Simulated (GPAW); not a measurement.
# Dielectric function and optical constants of GaAs

Wanted: where GaAs starts to absorb, how strongly, and its refractive index.

Method: DFT, LDA, plane-wave PAW (GPAW data sets), scalar-relativistic, RPA, optical limit, in GPAW 26.7.0.

## (1) The structure

The structure is cubic, space group F-43m (No. 216). The conventional cell has a = 5.654 Å, b = 5.654 Å, c = 5.654 Å, α = 90.00°, β = 90.00°, γ = 90.00°. Nearest to As lie 4 Ga at 2.45 Å. Ga has 4 As at 2.45 Å nearest. Farther neighbours are not listed.

As a file:

```xyz
2
Lattice="0.0000 2.8268 2.8268 2.8268 0.0000 2.8268 2.8268 2.8268 0.0000" Properties=species:S:1:pos:R:3 pbc="T T T"
As    4.2403    4.2403    4.2403
Ga    0.0000    0.0000    0.0000
```

## (2) Bands for the response

At the fixed density, many empty bands are solved on the mesh of the response, since the spectrum sums over them.

This step: DFT, LDA, plane-wave PAW (GPAW data sets), scalar-relativistic, bands at fixed density (GPAW 26.7.0).

The input, nscf.py:

```python
from ase.dft.bandgap import bandgap
from gpaw import GPAW, FermiDirac

calc = GPAW('gs.gpw').fixed_density(kpts={'size': (11, 11, 11), 'gamma': True}, nbands=45, convergence={'bands': 39},
                                    occupations=FermiDirac(0.001), txt='nscf.txt')
print('gap (eV)', bandgap(calc, output=None)[0])
print('direct gap (eV)', bandgap(calc, direct=True, output=None)[0])
print('top band over the Fermi level (eV)', min(calc.get_eigenvalues(kpt=k)[38] for k in range(len(calc.get_ibz_k_points()))) - calc.get_fermi_level())
calc.write('full.gpw', mode='all')
```

Launch:

```
> OMP_NUM_THREADS=1 python nscf.py
```

Numbers of over 12 decimals in the logs are rounded to 6 here.

Output:

```text
Diagonalizing LCAO Hamiltonian
Converting LCAO to pw mode
convergence criteria:
- Maximum integral of absolute [eigenst]ate change: 4e-08 eV^2 / valence electron
maximum number of iterations: 150

SCF iterations
|iter     |      energy | eigst |  dens |
|iter:   1||             | +4.06 |       |
|iter:   2||             | +2.66 |       |
|iter:   3||             | +1.63 |       |
|iter:   4||             | +0.44 |       |
|iter:   5||             | -0.67 |       |
|iter:   6||             | -1.67 |       |
|iter:   7||             | -2.58 |       |
|iter:   8||             | -3.35 |       |
|iter:   9||             | -4.07 |       |
|iter:  10||             | -4.63 |       |
|iter:  11||             | -5.24 |       |
|iter:  12||             | -5.69 |       |
|iter:  13||             | -6.19 |       |
|iter:  14||             | -6.58 |       |
|iter:  15||             | -7.05 |       |
|iter:  16||             | -7.43c|       |
SCF steps: 16
  __  _  _
 | _ |_)|_||  |
 |__||  | ||/\| - 26.7.0

Versions:
  Python: 3.12.14
  ASE:    3.29.0
  Numpy:  2.5.5
  Scipy:  1.18.1
  Libxc:  7.0.0

Input parameters:
  mode=PW(ecut=500.0),
  convergence={'bands': 39},
  gpts=array([21, 21, 21]),
  kpts=MonkhorstPack(size=(11, 11, 11), gamma=True),
  maxiter=150,
  nbands=45,
  occupations=Occupations(name='fermi-dirac', width=0.001, fixmagmom=False),
  parallel={},
  xc=XC(name='LDA')

--- standard output ---
gap (eV) 0.361257
direct gap (eV) 0.361257
top band over the Fermi level (eV) 38.596760
```

The job ended after 81 s (1 thread of Arm Neoverse V1, shared host; peak memory 0.19 GiB).

This step gave:

```
gap on the k-mesh      : 0.3613 eV
direct gap on the mesh : 0.3613 eV
```

## (3) Dielectric function, RPA

Local fields let the induced charge screen the field inside the cell, which as a rule lowers ε, most along directions where the density is uneven.

This step: DFT, LDA, plane-wave PAW (GPAW data sets), scalar-relativistic, RPA, optical limit (GPAW 26.7.0).

The input, df.py:

```python
from gpaw.response.df import DielectricFunction

df = DielectricFunction('full.gpw', frequencies={'type': 'nonlinear', 'domega0': 0.03, 'omega2': 8},
                        ecut=50,
                        eta=0.15,
                        nbands=39,
                        txt='df.txt')
for direction in ['x']:
    df.get_dielectric_function(xc='RPA', direction=direction, filename=f'df_{direction}.csv')
```

Launch:

```
> OMP_NUM_THREADS=1 python df.py
```

Output:

```text
Using integrator: PointIntegrator
NonLinearFrequencyDescriptor(from 0.000 to 55.235 eV, 478 points)
Nonperiodic BCs:  [False False False]
Using integrator: PointIntegrator
NonLinearFrequencyDescriptor(from 0.000 to 55.235 eV, 478 points)
Nonperiodic BCs:  [False False False]

Calculating chi0 body with:
    Ground state adapter containing:
    Number of spins: 1
    Number of kpoints: 1331
    Number of irreducible kpoints: 56
    Number of completely occupied states: 4
    Number of partially occupied states: 4

    Linear response parametrization:
    q_c: [0.0, 0.0, 0.0]
    Number of frequency points: 478
    Planewave cutoff: 50.0
    Number of bands: 39
    Number of planewaves: 27
    Broadening (eta): 0.15

Integrating chi0 body.

Symmetries of q_c:
    Direct symmetries (Uq -> q): 24
    Indirect symmetries (TUq -> q): 24
In total 48 allowed symmetries.

56 groups of equivalent kpoints. 95.792637% reduction.

Integral kind: spectral function

Calculating chi0 optical extensions with:
    Ground state adapter containing:
    Number of spins: 1
    Number of kpoints: 1331
    Number of irreducible kpoints: 56
    Number of completely occupied states: 4
    Number of partially occupied states: 4

    Linear response parametrization:
    Number of frequency points: 478
    Planewave cutoff: 50.0
    Number of bands: 39
    Number of planewaves: 27
    Broadening (eta): 0.15
Integrating chi0 head and wings.

Symmetries of q_c:
    Direct symmetries (Uq -> q): 24
    Indirect symmetries (TUq -> q): 24
In total 48 allowed symmetries.

56 groups of equivalent kpoints. 95.792637% reduction.

Integral kind: spectral function wings
```

The job ended after 6.6 s (1 thread; peak memory 0.21 GiB).

Read-outs, printed or worked out from the files:

* electronic dielectric constant ε∞, mean over x, y and z (by symmetry where fewer were run): 27.97

Some rows of df_x.csv (energy; Re and Im without local fields; Re and Im with them):

```text
0.000000, 29.004308, 0.000000, 27.969070, 0.000000
0.429336, 11.301958, 16.283704, 10.240187, 16.356434
0.878195, 13.379708, 2.068583, 12.214809, 2.039771
1.347938, 18.577438, 5.017151, 17.273007, 4.878433
1.840057, 21.707995, 9.372518, 20.119043, 8.864711
2.356191, 12.017853, 9.272371, 10.465429, 8.868764
2.898142, 11.297483, 12.218806, 9.686791, 11.340861
3.467895, 13.788750, 11.824469, 11.209463, 10.238983
4.067647, 0.464610, 29.033682, 2.861967, 25.102988
4.699832, 2.389535, 15.844135, 2.643487, 12.555517
5.367152, -5.619716, 8.488804, -5.363229, 7.688484
6.072622, -4.740789, 5.582460, -4.211059, 5.002314
6.819608, -4.332748, 5.520358, -3.101295, 5.170418
7.611886, -3.424757, 2.511127, -3.096408, 2.432592
8.453705, -2.398526, 1.952280, -2.051186, 1.747368
9.349861, -2.203608, 1.882376, -1.620697, 1.921832
10.305790, -1.673700, 1.010357, -1.426702, 1.114508
11.327680, -1.240518, 0.742765, -1.060477, 0.843149
12.422601, -0.828850, 0.595569, -0.672010, 0.641888
13.598673, -0.483929, 0.432617, -0.334567, 0.442634
```

The Im ε, E ∥ x has structure finer than the step of the table below, so its rows give means over 0.5 eV, whole bins alone (the curve runs from 0 to 14.0 eV). Peaks (eV: height): 0.37: 19.4, 2.02: 18.2, 4.07: 25.1, 4.93: 17.3.

Sum at mesh points, not converged in k; values under the direct gap are tails of Lorentzian lines. Im ε, E ∥ x against photon energy; means over each step:

photon energy (eV), Im ε, E ∥ x and a bar:
```
      0.5       10.8 ###############
      1.0        2.2 ###
      1.5        5.5 #######
      2.0       12.8 ##################
      2.5       10.0 ##############
      3.0       11.1 ###############
      3.5       11.4 ################
      4.0       21.2 ##############################
      4.5       11.6 ################
      5.0       14.4 ####################
      5.5        8.0 ###########
      6.0        5.8 ########
      6.5        5.0 #######
      7.0        4.6 ######
      7.5        2.7 ###
      8.0        2.4 ###
      8.5        1.9 ##
      9.0        1.9 ##
      9.5        1.8 ##
     10.0        1.3 #
     10.5        1.1 #
     11.0        1.1 #
     11.5        0.8 #
     12.0        0.7 
     12.5        0.6 
     13.0        0.5 
     13.5        0.4
```

The reflectivity at normal incidence, E ∥ x has structure finer than the step of the table below, so its rows give means over 0.5 eV, whole bins alone (the curve runs from 0 to 14.0 eV). Peaks (eV: height): 4.24: 60.3, 5.17: 62.0, 5.87: 59.1, 7.21: 60.5, 9.75: 54.3, 11.25: 51.3, 12.67: 50.0.

Sum at mesh points, not converged in k. Table of reflectivity at normal incidence, E ∥ x by photon energy; means over each step:

| photon energy (eV) | reflectivity at normal incidence, E ∥ x (%) |
| --- | --- |
| 0.5 | 38.3 |
| 1.0 | 33.1 |
| 1.5 | 38.0 |
| 2.0 | 43.1 |
| 2.5 | 37.2 |
| 3.0 | 38.3 |
| 3.5 | 39.1 |
| 4.0 | 52.9 |
| 4.5 | 47.5 |
| 5.0 | 56.2 |
| 5.5 | 54.7 |
| 6.0 | 55.9 |
| 6.5 | 49.6 |
| 7.0 | 54.7 |
| 7.5 | 58.1 |
| 8.0 | 53.0 |
| 8.5 | 50.2 |
| 9.0 | 46.6 |
| 9.5 | 48.4 |
| 10.0 | 51.4 |
| 10.5 | 47.9 |
| 11.0 | 47.4 |
| 11.5 | 49.7 |
| 12.0 | 50.1 |
| 12.5 | 47.7 |
| 13.0 | 45.0 |
| 13.5 | 42.2 |

The Im ε, E ∥ x has structure finer than the step of the table below, so its rows give means over 0.25 eV, whole bins alone (the curve runs from 0 to 14.0 eV). Peaks (eV: height): without local fields 0.367: 19.3, 2.022: 18.8, 4.024: 29.1, 4.840: 19.5; with local fields 0.367: 19.4, 2.022: 18.2, 4.068: 25.1, 4.934: 17.3.

Sum at mesh points, not converged in k; values under the direct gap are tails of Lorentzian lines. Table of Im ε, E ∥ x by photon energy; means over each step:

| photon energy (eV) | without local fields | with local fields |
| --- | --- | --- |
| 0.25 | 12.2 | 12.2 |
| 0.50 | 11.4 | 11.4 |
| 0.75 | 3.08 | 3.06 |
| 1.00 | 1.99 | 1.95 |
| 1.25 | 3.47 | 3.38 |
| 1.50 | 6.32 | 6.16 |
| 1.75 | 7.04 | 6.70 |
| 2.00 | 16.3 | 15.7 |
| 2.25 | 10.6 | 10.3 |
| 2.50 | 10.7 | 10.1 |
| 2.75 | 11.6 | 10.9 |
| 3.00 | 12.4 | 11.5 |
| 3.25 | 10.9 | 10.0 |
| 3.50 | 12.7 | 10.9 |
| 3.75 | 19.6 | 16.0 |
| 4.00 | 27.6 | 23.2 |
| 4.25 | 18.5 | 17.4 |
| 4.50 | 11.9 | 10.2 |
| 4.75 | 17.2 | 14.0 |
| 5.00 | 16.4 | 15.7 |
| 5.25 | 9.61 | 9.32 |
| 5.50 | 8.93 | 7.74 |
| 5.75 | 8.40 | 7.71 |
| 6.00 | 5.89 | 5.42 |
| 6.25 | 5.85 | 5.08 |
| 6.50 | 5.59 | 4.99 |
| 6.75 | 5.47 | 5.02 |
| 7.00 | 4.64 | 4.81 |
| 7.25 | 3.23 | 3.31 |
| 7.50 | 2.75 | 2.72 |
| 7.75 | 2.59 | 2.41 |
| 8.00 | 2.65 | 2.44 |
| 8.25 | 2.21 | 2.08 |
| 8.50 | 2.04 | 1.80 |
| 8.75 | 2.28 | 2.07 |
| 9.00 | 1.92 | 1.87 |
| 9.25 | 1.90 | 1.88 |
| 9.50 | 1.69 | 1.85 |
| 9.75 | 1.28 | 1.43 |
| 10.00 | 1.22 | 1.26 |
| 10.25 | 1.09 | 1.18 |
| 10.50 | 1.05 | 1.05 |
| 10.75 | 1.13 | 1.18 |
| 11.00 | 0.960 | 1.08 |
| 11.25 | 0.779 | 0.907 |
| 11.50 | 0.743 | 0.841 |
| 11.75 | 0.644 | 0.742 |
| 12.00 | 0.588 | 0.648 |
| 12.25 | 0.593 | 0.627 |
| 12.50 | 0.557 | 0.608 |
| 12.75 | 0.483 | 0.504 |
| 13.00 | 0.505 | 0.498 |
| 13.25 | 0.465 | 0.486 |
| 13.50 | 0.430 | 0.437 |
| 13.75 | 0.428 | 0.432 |

Sum at mesh points, not converged in k; values under the direct gap are tails of Lorentzian lines. The loss function −Im 1/ε at q → 0, E ∥ x by energy loss; read off at these points:

energy loss (eV), loss function −Im 1/ε at q → 0, E ∥ x and a bar:
```
      0.0       0.00 
      0.5       0.06 #
      1.0       0.01 
      1.5       0.02 #
      2.0       0.03 #
      2.5       0.05 #
      3.0       0.05 #
      3.5       0.04 #
      4.0       0.04 #
      4.5       0.10 ##
      5.0       0.06 #
      5.5       0.10 ##
      6.0       0.11 ##
      6.5       0.14 ###
      7.0       0.12 ###
      7.5       0.14 ###
      8.0       0.20 ####
      8.5       0.26 ######
      9.0       0.28 ######
      9.5       0.28 ######
     10.0       0.34 #######
     10.5       0.44 ##########
     11.0       0.44 ##########
     11.5       0.51 ###########
     12.0       0.59 #############
     12.5       0.73 ################
     13.0       1.06 #######################
     13.5       1.36 ##############################
```

At chosen wavelengths:

| wavelength (nm) | n | k | R (%) | 1/α |
| --- | --- | --- | --- | --- |
| 1550 | 3.37 | 0.360 | 29.9 | 343 nm |
| 1064 | 3.94 | 0.298 | 35.7 | 284 nm |
| 800 | 3.92 | 0.762 | 36.8 | 84 nm |
| 532 | 3.41 | 1.281 | 35.3 | 33 nm |
| 450 | 3.51 | 1.545 | 38.2 | 23 nm |
| 365 | 3.46 | 1.353 | 36.3 | 21 nm |
| 308 | 3.92 | 3.124 | 53.8 | 7.8 nm |

Below the direct gap, k and the depth come from the tails of the Lorentzian lines, not from transitions.

Rows near the edge hang on the gap, which this functional as a rule makes too small, and phonon-assisted absorption is left out.

## (4) Results

* electronic dielectric constant ε∞, mean over x, y and z (by symmetry where fewer were run) (RPA): 28.0

In words: At this level (LDA, RPA) GaAs has ε∞ = 28.0 and n = 3.37 at 1550 nm. On the mesh the gap is 0.36 eV and the least direct gap 0.36 eV. Local fields change the static value along x from 29.00 to 27.97 (-4 %). Excitons and phonon-assisted transitions are missing; LDA gaps are as a rule too small, which pulls the onset down and ε∞ up. The sum runs over mesh points 0.17 Å⁻¹ apart with no interpolation, so peaks are partly noise of the mesh; over so small a direct gap single mesh points weigh heavily, so ε∞, n and their changes from run to run can be far off.

[Machine, clock and banner lines and Python warnings are left out of the logs.]

[Logs are printed without paths, hosts, clocks, repeated set-up lines and the standing remarks that a program may print on its own settings, such as how far it seeks lower states.]

[Hosts, paths, dates, database ids (printed as entryN), source tags and the programs' standing remarks are cut or masked in the printed files.]
